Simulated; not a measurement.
# Charge state −1 of Ni_Mg in MgH2 (P4_2/mnm)

Wanted: the geometry of Ni_Mg at charge −1 in MgH2 (P4_2/mnm), and the states that it brings. We take a cell of 72 host atoms with 1 Mg taken out and 1 Ni put in.

Method: plane-wave PAW DFT, PBEsol; relaxation and single points of a defect supercell at fixed charge in a uniform background.

**1. The structure**

The cell holds 72 atoms: 23 Mg, 48 H and 1 Ni. Its edges and angles: a = 8.954 Å, b = 8.954 Å, c = 9.023 Å, α = 90.0°, β = 90.0°, γ = 90.0°. It derives from MgH2 (space group P4_2/mnm). Nearest the centre at fractional (0.500, 0.500, 0.667): Ni68 at 0.00 Å, H15 at 1.93 Å, H71 at 1.93 Å, H28 at 1.95 Å, H48 at 1.95 Å, H34 at 1.95 Å, H54 at 1.95 Å, Mg62 at 3.01 Å. The cell carries charge −1.

The host's dielectric constants go in as inputs: (4.16, 4.16, 4.21) for the electrons alone, (11.89, 11.89, 8.50) with the ions, from a response run on this crystal (DFPT, PBEsol) at that run's own cell.

The cell's shortest repeat is 9.0 Å.

The run is spin-polarised, with the moment locked to 1 μB.

**2. Relaxation, PBEsol**

Random displacements of about 0.05 Å break the site symmetry at the start, so that the relaxation can reach a distorted minimum if there is one. Forces are taken at one point at (¼, ¼, ¼). The cell holds 1 electron more than the neutral one, with a uniform background that keeps it neutral on the whole. The electron count is odd, so at least one spin is unpaired; this run locks the moment at 1 μB.

The input, qm1_M1.relax/input.yaml:

```yaml
crystal:
  lattice:
    - [8.95437031, 0.0, 0.0]
    - [0.0, 8.95437031, 0.0]
    - [0.0, 0.0, 9.0232221]
  atoms:
    - { symbol: Mg, position: [0.25, 0.25, 0.16666667] }
    - { symbol: Mg, position: [0.0, 0.0, 0.0] }
    - { symbol: H, position: [0.34777188, 0.34777188, 0.0] }
    - { symbol: H, position: [0.40222812, 0.09777188, 0.16666667] }
    - { symbol: H, position: [0.15222812, 0.15222812, 0.0] }
    - { symbol: H, position: [0.09777188, 0.40222812, 0.16666667] }
    - { symbol: Mg, position: [0.25, 0.25, 0.5] }
    - { symbol: Mg, position: [0.0, 0.0, 0.33333333] }
    - { symbol: H, position: [0.34777188, 0.34777188, 0.33333333] }
    - { symbol: H, position: [0.40222812, 0.09777188, 0.5] }
    - { symbol: H, position: [0.15222812, 0.15222812, 0.33333333] }
    - { symbol: H, position: [0.09777188, 0.40222812, 0.5] }
    - { symbol: Mg, position: [0.25, 0.25, 0.83333333] }
    - { symbol: Mg, position: [0.0, 0.0, 0.66666667] }
    - { symbol: H, position: [0.34777188, 0.34777188, 0.66666667] }
    - { symbol: H, position: [0.40222812, 0.09777188, 0.83333333] }
    - { symbol: H, position: [0.15222812, 0.15222812, 0.66666667] }
    - { symbol: H, position: [0.09777188, 0.40222812, 0.83333333] }
    - { symbol: Mg, position: [0.25, 0.75, 0.16666667] }
    - { symbol: Mg, position: [0.0, 0.5, 0.0] }
    - { symbol: H, position: [0.34777188, 0.84777188, 0.0] }
    - { symbol: H, position: [0.40222812, 0.59777188, 0.16666667] }
    - { symbol: H, position: [0.15222812, 0.65222812, 0.0] }
    - { symbol: H, position: [0.09777188, 0.90222812, 0.16666667] }
    - { symbol: Mg, position: [0.25, 0.75, 0.5] }
    - { symbol: Mg, position: [0.0, 0.5, 0.33333333] }
    - { symbol: H, position: [0.34777188, 0.84777188, 0.33333333] }
    - { symbol: H, position: [0.40222812, 0.59777188, 0.5] }
    - { symbol: H, position: [0.15222812, 0.65222812, 0.33333333] }
    - { symbol: H, position: [0.09777188, 0.90222812, 0.5] }
    - { symbol: Mg, position: [0.25, 0.75, 0.83333333] }
    - { symbol: Mg, position: [0.0, 0.5, 0.66666667] }
    - { symbol: H, position: [0.34777188, 0.84777188, 0.66666667] }
    - { symbol: H, position: [0.40222812, 0.59777188, 0.83333333] }
    - { symbol: H, position: [0.15222812, 0.65222812, 0.66666667] }
    - { symbol: H, position: [0.09777188, 0.90222812, 0.83333333] }
    - { symbol: Mg, position: [0.75, 0.25, 0.16666667] }
    - { symbol: Mg, position: [0.5, 0.0, 0.0] }
    - { symbol: H, position: [0.84777188, 0.34777188, 0.0] }
    - { symbol: H, position: [0.90222812, 0.09777188, 0.16666667] }
    - { symbol: H, position: [0.65222812, 0.15222812, 0.0] }
    - { symbol: H, position: [0.59777188, 0.40222812, 0.16666667] }
    - { symbol: Mg, position: [0.75, 0.25, 0.5] }
    - { symbol: Mg, position: [0.5, 0.0, 0.33333333] }
    - { symbol: H, position: [0.84777188, 0.34777188, 0.33333333] }
    - { symbol: H, position: [0.90222812, 0.09777188, 0.5] }
    - { symbol: H, position: [0.65222812, 0.15222812, 0.33333333] }
    - { symbol: H, position: [0.59777188, 0.40222812, 0.5] }
    - { symbol: Mg, position: [0.75, 0.25, 0.83333333] }
    - { symbol: Mg, position: [0.5, 0.0, 0.66666667] }
    - { symbol: H, position: [0.84777188, 0.34777188, 0.66666667] }
    - { symbol: H, position: [0.90222812, 0.09777188, 0.83333333] }
    - { symbol: H, position: [0.65222812, 0.15222812, 0.66666667] }
    - { symbol: H, position: [0.59777188, 0.40222812, 0.83333333] }
    - { symbol: Mg, position: [0.75, 0.75, 0.16666667] }
    - { symbol: Mg, position: [0.5, 0.5, 0.0] }
    - { symbol: H, position: [0.84777188, 0.84777188, 0.0] }
    - { symbol: H, position: [0.90222812, 0.59777188, 0.16666667] }
    - { symbol: H, position: [0.65222812, 0.65222812, 0.0] }
    - { symbol: H, position: [0.59777188, 0.90222812, 0.16666667] }
    - { symbol: Mg, position: [0.75, 0.75, 0.5] }
    - { symbol: Mg, position: [0.5, 0.5, 0.33333333] }
    - { symbol: H, position: [0.84777188, 0.84777188, 0.33333333] }
    - { symbol: H, position: [0.90222812, 0.59777188, 0.5] }
    - { symbol: H, position: [0.65222812, 0.65222812, 0.33333333] }
    - { symbol: H, position: [0.59777188, 0.90222812, 0.5] }
    - { symbol: Mg, position: [0.75, 0.75, 0.83333333] }
    - { symbol: Ni, position: [0.5, 0.5, 0.66666667], spin: 1.0 }
    - { symbol: H, position: [0.84777188, 0.84777188, 0.66666667] }
    - { symbol: H, position: [0.90222812, 0.59777188, 0.83333333] }
    - { symbol: H, position: [0.65222812, 0.65222812, 0.66666667] }
    - { symbol: H, position: [0.59777188, 0.90222812, 0.83333333] }
  host:
    repeats: [2, 2, 3]
    atoms:
      - { symbol: Mg, position: [0.5, 0.5, 0.5] }
      - { symbol: Mg, position: [0.0, 0.0, 0.0] }
      - { symbol: H, position: [0.69554375, 0.69554375, 0.0] }
      - { symbol: H, position: [0.80445625, 0.19554375, 0.5] }
      - { symbol: H, position: [0.30445625, 0.30445625, 0.0] }
      - { symbol: H, position: [0.19554375, 0.80445625, 0.5] }
total_charge: -1
basis:
  ecutwfc: 420
  xc_grid: 2
hamiltonian:
  xc: pbesol
kpoints:
  mp_grid: { grid: [1, 1, 1], shift: [0.25, 0.25, 0.25] }
magnetization:
  spin_polarized: true
  initial_magnetization: 1
  spin_locking: { lock_magnetization: hard }
scf:
  occupations: { method: fixed }
  max_iter: 80
output:
  forces: true
  charged_corrections:
    epsilon: [4.16, 4.16, 4.21]
    static_epsilon: [11.89, 11.89, 8.5]
    defect_position: [0.5, 0.5, 0.666667]
relax:
  f_tol: 0.02
  max_steps: 80
  random_displacement: { amplitude: 0.05, seed: 9594 }
checkpoint:
  write: "../qm1_M1.relax.run"
  compress: false
  write_wavefunctions: true
  write_every: 100000
```

The run is started by

```bash
$ dft run input.yaml --threads 4 --pin off --max-ram 7536MiB --backend cpu --events-out ev --progress --plain --runs-dir out
```

Numbers of over 12 decimals in the logs are rounded to 6 here.

Output:

```text
[... repeated set-up lines and file paths are left out, and long positions are rounded to six places ...]
Engine: dft, aarch64-unknown-linux-gnu
Pseudopotentials: kind: paw
Pseudopotential: Mg, paw, valence charge 10, recommended cutoff 420 eV (normal), Mg.paw
Pseudopotential: H, paw, valence charge 1, recommended cutoff 420 eV (normal), H.paw
Pseudopotential: Ni, paw, valence charge 18, recommended cutoff 420 eV (normal), Ni.paw
Functional definition: PBEsol
  exchange = pbesol_x
  correlation = pbesol_c
Crystal: 72 atoms, lattice volume = 723.489 Å³
Basis set: ecut = 420 eV, 14111 PW (Γ), exchange–correlation on 120×120×128 points (8 copies of the dense FFT grid, shifted against one another)
Bands: 221, of which v1, the nominal top of the filled ones, is band 149 counted from 1 (148 counted from 0)
Symmetry: 1 space group operations
k-points: 1
Non-local potential: Mg, projectors of the file, l = 0: 3, l = 1: 2, l = 2: 1
Non-local potential: H, projectors of the file, l = 0: 2, l = 1: 1
Non-local potential: Ni, projectors of the file, l = 0: 3, l = 1: 2, l = 2: 3, l = 3: 1
PAW form: soft (Blöchl's): semilocal exchange-correlation on the pseudo side does not see the compensation charge
PAW frozen core: Mg, regenerated for the run's functional, and the local potential with it (the file was generated under x = pbe(κ = 0.804, μ = 0.219515), c = pbe(β = 0.066725))
PAW frozen core: Ni, regenerated for the run's functional, and the local potential with it (the file was generated under x = pbe(κ = 0.804, μ = 0.219515), c = pbe(β = 0.066725))
PAW one-centre angular grid: Mg, 110 points (default); XC on 64 Gauss nodes
PAW one-centre angular grid: H, 110 points (default); XC on 64 Gauss nodes
PAW one-centre angular grid: Ni, 590 points (default); XC on 64 Gauss nodes
Initial density: superposition of atomic densities (chi_scale 0.1, normalization cell, long waves kept (reshape's long-wave potential 0.39 eV rms))
Starting moments: Σ|m| = 1 μB on 1 of 72 sites
Initial wavefunctions: pseudopotential atomic-orbital guess
Functional: x = pbesol(κ = 0.804, μ = 0.123457), c = pbesol(β = 0.046)
SCF iter   1: F=—  HF=-50572.018334 eV  |F-HF|=—  |Δ(HF+E_count)|=         —  Δρ=1.64e-1 (↑1.64e-1 ↓1.38e-1)  dr2=8.07e2  dr2_m=1.26e0  M=1.000 μB ∫|m|=1.028 μB  β_m=0.30  ethr=3.10e-3  ⟨swp⟩=5.0  Hψ=1256  notcnv=0  defer=130
preconditioner: auto → Resta (q_TF=auto, 2.352 Å⁻¹)  ε∞=2.8  [insulator: Δε(μ)=0.090 eV  Ē_g=10.622 eV  n_scr=170 (ndim 8)  ℏωp=14.1 eV  f_vac=0.000  ε∞_Penn≈2.8]
spin=Collinear: Resta preconditioning applied to the charge; magnetization (m = ρ↑ − ρ↓) channel mixes plain (no charge-response kernel on spin).
SCF iter   2: F=—  HF=-50639.501960 eV  |F-HF|=—  |Δ(HF+E_count)|=    6.75e1  Δρ=1.21e-1 (↑9.65e-2 ↓1.21e-1)  dr2=2.98e2  dr2_m=1.14e0  M=1.000 μB ∫|m|=1.045 μB  β_m=0.24  ethr=3.10e-3  ⟨swp⟩=6.0  Hψ=1652  notcnv=0  defer=141
SCF iter   3: F=—  HF=-50572.240614 eV  |F-HF|=—  |Δ(HF+E_count)|=    6.73e1  Δρ=8.21e-2 (↑6.19e-2 ↓8.21e-2)  dr2=1.39e2  dr2_m=8.25e-1  M=1.000 μB ∫|m|=1.022 μB  β_m=0.56  ethr=3.10e-3  ⟨swp⟩=5.0  Hψ=1312  notcnv=0  defer=142
SCF iter   4: F=—  HF=-50540.191155 eV  |F-HF|=—  |Δ(HF+E_count)|=    3.20e1  Δρ=2.79e-2 (↑1.10e-2 ↓2.79e-2)  dr2=5.88e0  dr2_m=8.44e-1  M=1.000 μB ∫|m|=1.083 μB  β_m=0.65  ethr=3.10e-3  ⟨swp⟩=5.5  Hψ=1045  notcnv=0  defer=140
SCF iter   5: F=—  HF=-50539.112041 eV  |F-HF|=—  |Δ(HF+E_count)|=    1.08e0  Δρ=2.40e-2 (↑4.72e-3 ↓2.40e-2)  dr2=1.24e0  dr2_m=9.40e-1  M=1.000 μB ∫|m|=1.129 μB  β_m=0.61  ethr=1.98e-3  ⟨swp⟩=2.0  Hψ=763  notcnv=0  defer=140
SCF iter   6: F=—  HF=-50539.211180 eV  |F-HF|=—  |Δ(HF+E_count)|=   9.91e-2  Δρ=2.06e-2 (↑7.80e-3 ↓2.06e-2)  dr2=4.45e0  dr2_m=3.68e-1  M=1.000 μB ∫|m|=1.307 μB  β_m=0.55  ethr=4.16e-4  ⟨swp⟩=6.0  Hψ=1018  notcnv=0  defer=140
SCF iter   7: F=—  HF=-50539.009230 eV  |F-HF|=—  |Δ(HF+E_count)|=   2.02e-1  Δρ=1.62e-2 (↑5.38e-3 ↓1.62e-2)  dr2=1.69e0  dr2_m=3.27e-1  M=1.000 μB ∫|m|=1.250 μB  β_m=0.47  ethr=4.16e-4  ⟨swp⟩=2.0  Hψ=472  notcnv=0  defer=140
SCF iter   8: F=—  HF=-50538.981816 eV  |F-HF|=—  |Δ(HF+E_count)|=   2.74e-2  Δρ=1.74e-2 (↑2.97e-3 ↓1.74e-2)  dr2=9.21e-1  dr2_m=4.45e-1  M=1.000 μB ∫|m|=1.137 μB  β_m=0.31  ethr=4.16e-4  ⟨swp⟩=4.5  Hψ=627  notcnv=0  defer=141
SCF iter   9: F=—  HF=-50538.942399 eV  |F-HF|=—  |Δ(HF+E_count)|=   3.94e-2  Δρ=1.58e-2 (↑2.09e-3 ↓1.58e-2)  dr2=6.05e-1  dr2_m=3.83e-1  M=1.000 μB ∫|m|=1.142 μB  β_m=0.65  ethr=3.10e-4  ⟨swp⟩=1.5  Hψ=459  notcnv=0  defer=140
SCF iter  10: F=—  HF=-50538.889821 eV  |F-HF|=—  |Δ(HF+E_count)|=   5.26e-2  Δρ=1.04e-2 (↑6.37e-4 ↓1.04e-2)  dr2=1.72e-1  dr2_m=1.77e-1  M=1.000 μB ∫|m|=1.145 μB  β_m=0.44  ethr=2.04e-4  ⟨swp⟩=4.0  Hψ=322  notcnv=0  defer=140
SCF iter  11: F=—  HF=-50538.908686 eV  |F-HF|=—  |Δ(HF+E_count)|=   1.89e-2  Δρ=1.63e-2 (↑3.12e-4 ↓1.63e-2)  dr2=3.69e-1  dr2_m=4.33e-1  M=1.000 μB ∫|m|=1.167 μB  β_m=0.30  ethr=5.79e-5  ⟨swp⟩=2.0  Hψ=589  notcnv=0  defer=141  recentre
SCF iter  12: F=—  HF=-50538.888389 eV  |F-HF|=—  |Δ(HF+E_count)|=   2.03e-2  Δρ=9.79e-3 (↑2.90e-4 ↓9.79e-3)  dr2=1.38e-1  dr2_m=1.58e-1  M=1.000 μB ∫|m|=1.161 μB  β_m=0.33  ethr=5.79e-5  ⟨swp⟩=2.0  Hψ=458  notcnv=0  defer=141
SCF iter  13: F=—  HF=-50538.889934 eV  |F-HF|=—  |Δ(HF+E_count)|=   1.55e-3  Δρ=1.33e-2 (↑1.21e-4 ↓1.33e-2)  dr2=2.44e-1  dr2_m=2.93e-1  M=1.000 μB ∫|m|=1.165 μB  β_m=0.26  ethr=4.63e-5  ⟨swp⟩=1.5  Hψ=307  notcnv=0  defer=141
SCF iter  14: F=—  HF=-50538.887339 eV  |F-HF|=—  |Δ(HF+E_count)|=   2.59e-3  Δρ=8.90e-3 (↑9.19e-5 ↓8.90e-3)  dr2=1.10e-1  dr2_m=1.31e-1  M=1.000 μB ∫|m|=1.147 μB  β_m=0.44  ethr=4.63e-5  ⟨swp⟩=2.0  Hψ=307  notcnv=0  defer=140
SCF iter  15: F=—  HF=-50538.887384 eV  |F-HF|=—  |Δ(HF+E_count)|=   4.44e-5  Δρ=8.64e-3 (↑5.70e-5 ↓8.64e-3)  dr2=1.04e-1  dr2_m=1.24e-1  M=1.000 μB ∫|m|=1.147 μB  β_m=0.49  ethr=3.70e-5  ⟨swp⟩=1.0  Hψ=381  notcnv=0  defer=141
SCF iter  16: F=—  HF=-50538.886712 eV  |F-HF|=—  |Δ(HF+E_count)|=   6.72e-4  Δρ=2.71e-3 (↑2.14e-5 ↓2.71e-3)  dr2=1.01e-2  dr2_m=1.21e-2  M=1.000 μB ∫|m|=1.147 μB  β_m=0.48  ethr=3.49e-5  ⟨swp⟩=1.0  Hψ=305  notcnv=0  defer=140
SCF iter  17: F=—  HF=-50538.886683 eV  |F-HF|=—  |Δ(HF+E_count)|=   2.88e-5  Δρ=1.36e-3 (↑2.43e-5 ↓1.36e-3)  dr2=2.59e-3  dr2_m=3.05e-3  M=1.000 μB ∫|m|=1.150 μB  β_m=0.74  ethr=3.39e-6  ⟨swp⟩=1.0  Hψ=305  notcnv=0  defer=141
SCF iter  18: F=—  HF=-50538.886699 eV  |F-HF|=—  |Δ(HF+E_count)|=   1.64e-5  Δρ=3.15e-4 (↑5.53e-5 ↓3.15e-4)  dr2=2.21e-4  dr2_m=1.55e-4  M=1.000 μB ∫|m|=1.151 μB  β_m=0.56  ethr=8.72e-7  ⟨swp⟩=2.0  Hψ=383  notcnv=0  defer=141
[...]
relax step   1: F+E_penalty+E_count = -50538.88668792 eV  Δ(F+E_penalty+E_count) = +0.000e0 eV  max|allowed force component| = 8.295e-1 eV/Å  Δτ_max = 0.0000 Å  (24 SCF iters, dr2 threshold 1.00e-5 eV, accepted)
[... the SCF cycles and remarks between the steps are left out from here to the last step ...]
relax step   2: F+E_penalty+E_count = -50539.83306562 eV  Δ(F+E_penalty+E_count) = -9.464e-1 eV  max|allowed force component| = 4.054e-1 eV/Å  Δτ_max = 0.1908 Å  (18 SCF iters, dr2 threshold 4.30e-5 eV, accepted)
relax step   3: F+E_penalty+E_count = -50539.99923078 eV  Δ(F+E_penalty+E_count) = -1.662e-1 eV  max|allowed force component| = 1.226e-1 eV/Å  Δτ_max = 0.1467 Å  (8 SCF iters, dr2 threshold 1.03e-5 eV, accepted)
relax step   4: F+E_penalty+E_count = -50540.02716052 eV  Δ(F+E_penalty+E_count) = -2.793e-2 eV  max|allowed force component| = 3.428e-2 eV/Å  Δτ_max = 0.0578 Å  (8 SCF iters, dr2 threshold 1.37e-6 eV, accepted)
SCF iter   1: F=—  HF=-50540.029816 eV  |F-HF|=—  |Δ(HF+E_count)|=         —  Δρ=4.85e-4 (↑3.72e-4 ↓4.85e-4)  dr2=2.74e-3  dr2_m=1.90e-4  M=1.000 μB ∫|m|=1.148 μB  β_m=0.30  ethr=1.93e-5  ⟨swp⟩=5.0  Hψ=649  notcnv=0  defer=141
SCF iter   2: F=—  HF=-50540.029471 eV  |F-HF|=—  |Δ(HF+E_count)|=   3.45e-4  Δρ=2.80e-4 (↑2.47e-4 ↓2.80e-4)  dr2=1.46e-3  dr2_m=2.78e-5  M=1.000 μB ∫|m|=1.148 μB  β_m=0.46  ethr=9.24e-7  ⟨swp⟩=2.0  Hψ=468  notcnv=0  defer=140
SCF iter   3: F=—  HF=-50540.029346 eV  |F-HF|=—  |Δ(HF+E_count)|=   1.25e-4  Δρ=3.08e-4 (↑2.76e-4 ↓3.08e-4)  dr2=1.84e-3  dr2_m=6.13e-6  M=1.000 μB ∫|m|=1.147 μB  β_m=0.43  ethr=4.92e-7  ⟨swp⟩=2.0  Hψ=559  notcnv=0  defer=138
SCF iter   4: F=—  HF=-50540.029142 eV  |F-HF|=—  |Δ(HF+E_count)|=   2.04e-4  Δρ=1.61e-4 (↑9.44e-5 ↓1.61e-4)  dr2=3.17e-4  dr2_m=1.54e-5  M=1.000 μB ∫|m|=1.148 μB  β_m=0.37  ethr=4.92e-7  ⟨swp⟩=2.0  Hψ=608  notcnv=0  defer=138
SCF iter   5: F=—  HF=-50540.029110 eV  |F-HF|=—  |Δ(HF+E_count)|=   3.17e-5  Δρ=2.19e-5 (↑1.72e-5 ↓2.19e-5)  dr2=8.06e-6  dr2_m=1.28e-7  M=1.000 μB ∫|m|=1.148 μB  β_m=0.68  ethr=1.07e-7  ⟨swp⟩=2.0  Hψ=367  notcnv=0  defer=134
SCF iter   6: F=—  HF=-50540.029125 eV  |F-HF|=—  |Δ(HF+E_count)|=   1.46e-5  Δρ=8.96e-6 (↑6.15e-6 ↓8.96e-6)  dr2=1.14e-6  dr2_m=3.06e-8  M=1.000 μB ∫|m|=1.148 μB  β_m=0.75  ethr=2.71e-9  ⟨swp⟩=2.0  Hψ=396  notcnv=0  defer=134
SCF iter   7: F=-50540.029125 eV  HF=-50540.029125 eV  |F-HF|=1.07e-9  |Δ(HF+E_count)|=   2.75e-8  Δρ=8.11e-7 (↑5.63e-7 ↓8.11e-7)  dr2=9.86e-9  dr2_m=5.24e-10  M=1.000 μB ∫|m|=1.148 μB  ethr=3.37e-11  ⟨swp⟩=2.5  Hψ=1311  notcnv=0
SCF 5 converged in 7 iterations: F = -50540.029125 eV  dr2 = 9.86e-9
relax step   5: F+E_penalty+E_count = -50540.02912467 eV  Δ(F+E_penalty+E_count) = -1.964e-3 eV  max|allowed force component| = 9.008e-3 eV/Å  Δτ_max = 0.0109 Å  (7 SCF iters, accepted)
NSCF: frozen V_eff on 1 k-points
the band table was solved once a step of the walk had ended and its energy, with any forces and stress, was formed, with the checks that follow a solve (2109 applications of the Hamiltonian). They found nothing against the state; [...]
SCF converged after 7 iterations
Stability checked in part: among states of this total moment the steps that led to this state did not find it unstable. No probe was made; neither looks for a lower state of another moment (fixed_total_moment; see scf.lower_state_search)
Magnetization: 1.0000 μB (149.0000 up, 148.0000 down)
Absolute magnetization: 1.1479 μB (∫|ρ↑−ρ↓|, with the PAW one-centre terms)
Spin contamination: 0.0066 ħ² per cell (⟨S²⟩ above its minimum at these occupations)
Per-site moments (μB) at R_I (Å): [(0.000102888, 0.795342), (2.4399671090733414e-5, 0.802380), (0.0003088, 0.789305), [... 69 left out ...]
Free energy (F): -50540.029125 eV
Harris-Foulkes:  -50540.029125 eV  (|F-HF|=1.07e-9)
Internal energy: -50540.029125 eV  (E = F + TS)
E sigma→0 (E₀):  -50540.029125 eV
Fermi energy:    4.848143 (↑ 4.502163, ↓ 4.848143) eV
--- Per-component energies (eV) ---
  E_band       = -9097.334207
  E_kinetic    = 2690.897249
  E_local      = -45270.175865  (includes V_loc(G=0)·N_el)
  E_nonlocal   = 2912.777343
  E_hartree    = 16634.744823
  E_xc         = -1180.670875
  E_vxc        = -1534.180293  (∫ρ·V_xc dr)
  E_paw        = -8085.166073  (= ΣΔE_a)
  E_vpaw       = -1166.086790  (= ΣTr[D̂ρ^β])
  E_aug_tail   = -0.059621  (compensation charges beyond the density's cutoff)
  E_ewald      = -18243.927227
  E_core_change = 1.551121  (= ΣΔE_core)
  E_smearing   = -0.000000  (= −TS)
  E_closure    = -0.000000  (closes the sum)
  E_deformation_potential = -10.218182  (in the stress; not in F)
  Σ components = -50540.029125   (vs F -50540.029125, Δ=0.00e0)
--- Forces (eV/Å), atoms counted from 1 ---
  atom   1  Mg    -0.00395479    -0.00588479     0.00065228
  atom   2  Mg     0.00123251    -0.00253494    -0.00243230
  [... 12 atoms left out ...]
  atom  15  H      0.00290270     0.00322167    -0.00061899
  [... 12 atoms left out ...]
  atom  28  H     -0.00141988    -0.00008058    -0.00301182
  [... 5 atoms left out ...]
  atom  34  H     -0.00246151     0.00076200     0.00160574
  [... 13 atoms left out ...]
  atom  48  H      0.00114588    -0.00137349    -0.00029964
  [... 4 atoms left out ...]
  atom  53  H     -0.00399285    -0.00004699     0.00137044
  atom  54  H      0.00047196    -0.00118757     0.00048858
  [... 1 atom left out ...]
  atom  56  Mg     0.00297929    -0.00133680     0.00116198
  [... 5 atoms left out ...]
  atom  62  Mg    -0.00096264     0.00192868     0.00411988
  [... 5 atoms left out ...]
  atom  68  Ni     0.00091343    -0.00122565     0.00327641
  [... 2 atoms left out ...]
  atom  71  H     -0.00238700    -0.00279592    -0.00066988
  [... 1 atom left out ...]
  max |Σ_I F_I| component: 5.81e-6 eV/Å
--- Charged-cell corrections in eV (Makov–Payne, q = -1.000 e, ε = [11.890, 11.890, 8.500]) ---
  F (periodic)     = -50540.029125  (uncorrected; the corrections below are reported, never added to it)
  E_corr1          = +0.211756  (monopole, q²α_M/2ε̄L, of the cell on which ε is isotropic)
  F Makov-Payne    = -50539.817369  (F + E_corr1; no measured alignment; for a localised charge, not one spread in a band: unchecked)
  no potential alignment in this run, which stands beside a crystal: run the host's input off dft write-host-input, and read the two finished runs by dft place-levels (neither reads a slab, a wire or a sheet, whose cell leaves a vacuum)
--- Band table (eV) ---
  k-point 0 ↑: bands = ["-98.4408", "-71.3559", "-71.3501", "-71.3499", [... 213 left out ...] "12.9611", "13.0334", "13.0391", "13.1407"]
  k-point 0 ↓: bands = ["-97.6139", "-71.3537", "-71.3458", "-71.3455", [... 213 left out ...] "12.9721", "13.0489", "13.0518", "13.1578"]
--- Relaxed structure (5 steps of the walk, 5 accepted, 0 SCFs on fresh bases) ---
  F+E_penalty+E_count = -50540.02912467 eV   max|allowed force component| = 9.008e-3 eV/Å
  atoms:
    - { symbol: Mg, position: [0.249239, 0.248990, 0.166261] }
    - { symbol: Mg, position: [-0.000364, -0.000148, -0.001754] }
    [... 12 atoms left out ...]
    - { symbol: H, position: [0.366954, 0.366764, 0.666912] }
    [... 12 atoms left out ...]
    - { symbol: H, position: [0.406811, 0.593283, 0.520690] }
    [... 5 atoms left out ...]
    - { symbol: H, position: [0.407236, 0.592631, 0.811146] }
    [... 13 atoms left out ...]
    - { symbol: H, position: [0.592744, 0.407080, 0.521830] }
    [... 4 atoms left out ...]
    - { symbol: H, position: [0.659953, 0.141798, 0.667193] }
    - { symbol: H, position: [0.593271, 0.406359, 0.812490] }
    [... 1 atom left out ...]
    - { symbol: Mg, position: [0.500147, 0.499358, -0.012459] }
    [... 5 atoms left out ...]
    - { symbol: Mg, position: [0.499691, 0.500213, 0.345377] }
    [... 5 atoms left out ...]
    - { symbol: Ni, position: [0.499945, 0.499837, 0.666460] }
    [... 2 atoms left out ...]
    - { symbol: H, position: [0.633003, 0.632798, 0.666425] }
    [... 1 atom left out ...]
```

It took 2.8 min on 4 threads of Arm Neoverse N1, shared host; peak memory 1.9 GiB; 11 min of CPU time.

[end of part 1 of 2]

[Logs are printed without paths, hosts, clocks, repeated set-up lines and the standing remarks that a program may print on its own settings, such as how far it seeks lower states.]

[Hosts, paths, dates, database ids (printed as entryN), source tags and the programs' standing remarks are cut or masked in the printed files.]

[A defect's name tells the site on which it was built; relaxed atoms can leave that site.]

[For some hosts the program warned that the k-mesh of the response run may be too coarse for force constants and the static dielectric constant; such warnings are not shown here.]
